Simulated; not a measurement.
Below: the magnon branches of NaNiO2, space group P6_3/mmc.

Computed with an electronic-structure code: PBEsol with U = 6 eV on Ni d; plane-wave spin-polarised DFT, collinear, default PAW files, exchange couplings from one run's states. Settings: cutoff 420 eV, 10×10×2 k-mesh, Fermi-Dirac occupations, smearing width 0.1 eV, search for lower states off, 10×10×4 mesh for the sums, bands up to c78, PAW set soft 2, starting moments 0 0 1.3 1.3 0 0 0 0 μB. The run is spin-polarised, with a total moment of 2.00 μB a cell. The program's warnings: filled band counts differ across k points. Functional: PBEsol with U = 6 eV on Ni d. The state is ferromagnetic and need not be the lowest. Couplings at constrained moments. The cell is a computed entry of a database, at its computed volume; whether it is the phase that this substance takes at low temperature was not checked, so the results belong to this structure alone. The program's own search for lower states was off in the run that this rests on. This state has no gap, for one spin at least. Whether the real crystal is a metal was not checked: correlation or a distortion that this level or cell lacks can open a gap in such compounds, and a U can create order in a metal.

Adiabatic magnons with no anisotropy gap and no damping. The magnon branches at the labelled points (meV):

```csv
point,branch 1,branch 2
Γ,0.0,56.9
0.45 of the way,172.3,215.9
M,130.8,155.0
0.45 of the way,202.5,224.6
K,281.9,300.6
0.45 of the way,228.3,261.7
Γ,0.0,56.9
0.55 of the way,9.8,47.0
A,28.4,28.4
0.45 of the way,194.1,194.1
L,142.9,142.9
0.45 of the way,213.5,213.5
H,291.2,291.2
```

The magnon branches as a text plot (rows in meV):

```
  294.3 |                  ***                                  *
  281.8 |                 *** **                               *
  269.3 |                *   *  **
  256.8 |                 *   **  **                          *
  244.2 |                *      **  *
  231.7 |      *                  **                         *
  219.2 |     * *       *
  206.7 |        **     *           **              **
  194.1 |      **                                  *  *     *
  181.6 |    *   ***   *
  169.1 |     *       *              **                *
  156.6 |          *** *                          *        *
  144.0 |   *         *                                 ***
  131.5 |    *      **
  119.0 |                             ***       **
  106.5 |
   93.9 |  **
   81.4 |
   68.9 | *                              *     *
   56.4 |*                             ** **
   43.8 |  *                                * *
   31.3 |                                    *
   18.8 |                                *  *
    6.3 |**                               **
         Γ           M      K             Γ  A           L      H
```

**Question.** What does this show?

Without anisotropy a common turn of all spins costs nothing, so the lowest branch starts at zero at Γ. It rises as q², as in a ferromagnet. The highest branch reaches 301 meV on this path, at K. No branch goes negative on this path.

Cost of the run (SCF, exchange couplings and bands, from a saved state, PBEsol+U, spin-polarised, NaNiO2, 8 atoms, k-mesh 10×10×2, cutoff 420 eV): 7 min of wall time on 4 threads of Arm Neoverse V1, shared host. The earlier runs whose files it reads are not counted.

[Logs and program files are shortened in this print: banners, set-up blocks, solver, clock and traceback lines can be left out without a mark of their own.]

[Logs are printed without paths, hosts, clocks, repeated set-up lines and the standing remarks that a program may print on its own settings, such as how far it seeks lower states.]

[Hosts, paths, dates, database ids (printed as entryN), source tags and the programs' standing remarks are cut or masked in the printed files.]

[Where a cell is said to come from a database of computed structures, the database is the Materials Project.]
